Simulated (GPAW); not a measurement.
# Magnetic state of MnB from several starts, part 2 of 2

A self-consistent run ends on one state, which hangs on the start. Several orders of MnB are started in GPAW and their energies compared.

GPAW 26.7.0; PBE; plane waves with GPAW's PAW setups, scalar-relativistic.

So far, largest spin moment in the augmentation sphere (μB): step 2 (order 1, typed as ferro ++++) 1.96; step 3 (run 2 (antiferro +--+)) 1.36.

## (4) Order 3, typed as antiferro +-+-

An opposed order shows whether the pairs that it reverses prefer unlike signs.

order3.py reads:

```python
import json
import numpy as np
from ase import Atoms
from ase.parallel import paropen, parprint
from gpaw import GPAW

atoms = Atoms(['Mn', 'Mn', 'Mn', 'Mn', 'B', 'B', 'B', 'B'],
    cell=[[5.563182, 0.0, 0.0],
         [0.0, 2.97685, 0.0],
         [0.0, 0.0, 4.147243]],
    scaled_positions=[[0.17588, 0.25, 0.12083],
         [0.32412, 0.75, 0.62083],
         [0.67588, 0.25, 0.37917],
         [0.82412, 0.75, 0.87917],
         [0.0341, 0.25, 0.6128],
         [0.4659, 0.75, 0.1128],
         [0.5341, 0.25, 0.8872],
         [0.9659, 0.75, 0.3872]],
    pbc=True,
    magmoms=[3.5, -3.5, 3.5, -3.5, 0.0, 0.0, 0.0, 0.0])
atoms.calc = GPAW(mode={'name': 'pw', 'ecut': 700},
    xc='PBE',
    kpts={'size': (6, 10, 8), 'gamma': True},
    occupations={'name': 'fermi-dirac', 'width': 0.05},
    convergence={'density': 1e-05, 'energy': 1e-05},
    maxiter=200,
    symmetry={'tolerance': 1e-4},
    txt='order3.txt')
e = atoms.get_potential_energy(force_consistent=True)
res = {'free_energy': e, 'energy_sigma0': atoms.get_potential_energy(), 'fermi_energy': atoms.calc.get_fermi_level()}
res['moments'] = atoms.get_magnetic_moments().tolist()
res['total'] = atoms.get_magnetic_moment()
parprint('site moments (muB):', np.round(res['moments'], 3))
parprint(f"total moment: {res['total']:.3f} muB")
parprint(f'free energy: {e:.6f} eV')
atoms.calc.write('order3.gpw')
with paropen('results.json', 'w') as f:
    json.dump(res, f)
```

Launch:

```sh
$ OMP_NUM_THREADS=1 mpirun -n 4 gpaw python order3.py > order3.log
```

Numbers of over 12 decimals in the logs are rounded to 6 here.

Output:

```text
site moments (muB): [ 1.594 -1.594  1.594 -1.594  0.004 -0.004  0.004 -0.004]
total moment: -0.000 muB
free energy: -68.774620 eV

--- order3.txt ---
Input parameters:
  mode=PW(ecut=700),
  convergence={'density': 1e-05, 'energy': 1e-05},
  kpts=MonkhorstPack(size=(6, 10, 8), gamma=True),
  maxiter=200,
  occupations=Occupations(name='fermi-dirac', width=0.05),
  symmetry=Symmetry(tolerance=0.0001),
[...]
|         32 |         9.848 |     1.000 |         9.848 |     1.000 |
[...]
|         42 |        14.051 |     0.000 |        14.051 |     0.000 |
|         43 |        14.441 |     0.000 |        14.441 |     0.000 |
|         44 |        14.702 |     0.000 |        14.702 |     0.000 |
|        ... |               |           |               |           |
|         47 |        16.669 |     0.000 |        16.669 |     0.000 |

No gap
No difference between direct/indirect transitions

[key lines of the parts left out:]
Free energy:     -68.774620
Converged in 21 steps
dipole moment: (0.000010, 0.000001, -0.000004)  # |e|*Ang
Fermi level: 10.858
```

Spin moment in the augmentation sphere by atom:

| atom | spin moment in the augmentation sphere (μB) |
| --- | --- |
| Mn1 | 1.59 |
| Mn2 | -1.59 |
| Mn3 | 1.59 |
| Mn4 | -1.59 |
| B5 | 0.00 |
| B6 | 0.00 |
| B7 | 0.00 |
| B8 | 0.00 |

Numbers from this step:

- magnetization: 0 μB
- final state: antiferromagnetic

It lies 175 meV a seeded atom over the first start, and its largest moment is 1.59 μB against 1.96 μB.

## (5) Run 4 (no spin polarisation)

This run holds no moments, which gives a state to set the others against.

nospin.py is the script of step 4 with these lines changed:

```diff
@@ -18,4 +18,3 @@
          [0.9659, 0.75, 0.3872]],
-    pbc=True,
-    magmoms=[3.5, -3.5, 3.5, -3.5, 0.0, 0.0, 0.0, 0.0])
+    pbc=True)
 atoms.calc = GPAW(mode={'name': 'pw', 'ecut': 700},
@@ -27,11 +26,7 @@
     symmetry={'tolerance': 1e-4},
-    txt='order3.txt')
+    txt='nospin.txt')
 e = atoms.get_potential_energy(force_consistent=True)
 res = {'free_energy': e, 'energy_sigma0': atoms.get_potential_energy(), 'fermi_energy': atoms.calc.get_fermi_level()}
-res['moments'] = atoms.get_magnetic_moments().tolist()
-res['total'] = atoms.get_magnetic_moment()
-parprint('site moments (muB):', np.round(res['moments'], 3))
-parprint(f"total moment: {res['total']:.3f} muB")
 parprint(f'free energy: {e:.6f} eV')
-atoms.calc.write('order3.gpw')
+atoms.calc.write('nospin.gpw')
 with paropen('results.json', 'w') as f:
```

Launch:

```sh
$ OMP_NUM_THREADS=1 mpirun -n 4 gpaw python nospin.py > nospin.log
```

Output:

```text
free energy: -68.529694 eV

--- nospin.txt ---
Input parameters:
  mode=PW(ecut=700),
  convergence={'density': 1e-05, 'energy': 1e-05},
  kpts=MonkhorstPack(size=(6, 10, 8), gamma=True),
  maxiter=200,
  occupations=Occupations(name='fermi-dirac', width=0.05),
  symmetry=Symmetry(tolerance=0.0001),
  xc=XC(name='PBE')

Diagonalizing LCAO Hamiltonian
Converting LCAO to pw mode
   .-------------.
  /|          Mn |
[...]
|        ... |               |           |
|         30 |         9.312 |     2.000 |
|         31 |         9.685 |     2.000 |
|         32 |         9.915 |     2.000 |
|         33 |         9.968 |     2.000 |
[...]
|         43 |        14.276 |     0.000 |
|         44 |        14.546 |     0.000 |
|         45 |        14.924 |     0.000 |
|        ... |               |           |
|         47 |        16.589 |     0.000 |

No gap
No difference between direct/indirect transitions

[key lines of the parts left out:]
Free energy:     -68.529694
Converged in 12 steps
dipole moment: (-0.000000, -0.000000, -0.000000)  # |e|*Ang
Fermi level: 10.887
```

Numbers from this step:

```yaml
final_state: non-magnetic (no spin polarisation)
```

It lies 236 meV a seeded atom over the first start.

## (6) The states side by side

These are free energies at a smearing of 0.05 eV, so its entropy term is in the differences. They are divided by the number of seeded atoms, so that cells of unlike size compare.

Orders:

| start | final state | typed order kept | energy over the lowest (meV a seeded atom) | largest site moment (μB) | net moment (μB a primitive cell) | mesh matched |
| --- | --- | --- | --- | --- | --- | --- |
| ferro ++++ | ferromagnetic | yes | 0 | 1.956 | 7.555 | yes |
| antiferro +--+ | antiferromagnetic | yes | 167.6 | 1.364 | 0.001803 | yes |
| antiferro +-+- | antiferromagnetic | yes | 174.7 | 1.594 | 0 | yes |
| no spin polarisation | non-magnetic | - | 235.9 | 0 | 0 | yes |

## (7) Outcome

- lowest state found: ferromagnetic (typed ferro ++++)
- largest site moment: 1.96 μB
- next state: antiferromagnetic, 168 meV a seeded atom higher
- energy gained by spin polarisation: 236 meV a seeded atom

In words: The lowest state found is ferromagnetic, reached from the start ferro ++++, with moments up to 1.96 μB. The next state costs 168 meV a seeded atom. Only 4 starts are shown; other collinear patterns, canted and longer-period orders are not.

[Logs and program files are shortened in this print: banners, set-up blocks, solver, clock and traceback lines can be left out without a mark of their own.]

[Logs are printed without paths, hosts, clocks, repeated set-up lines and the standing remarks that a program may print on its own settings, such as how far it seeks lower states.]

[Hosts, paths, dates, database ids (printed as entryN), source tags and the programs' standing remarks are cut or masked in the printed files.]

[Where a cell is said to come from a database of computed structures, the database is the Materials Project.]
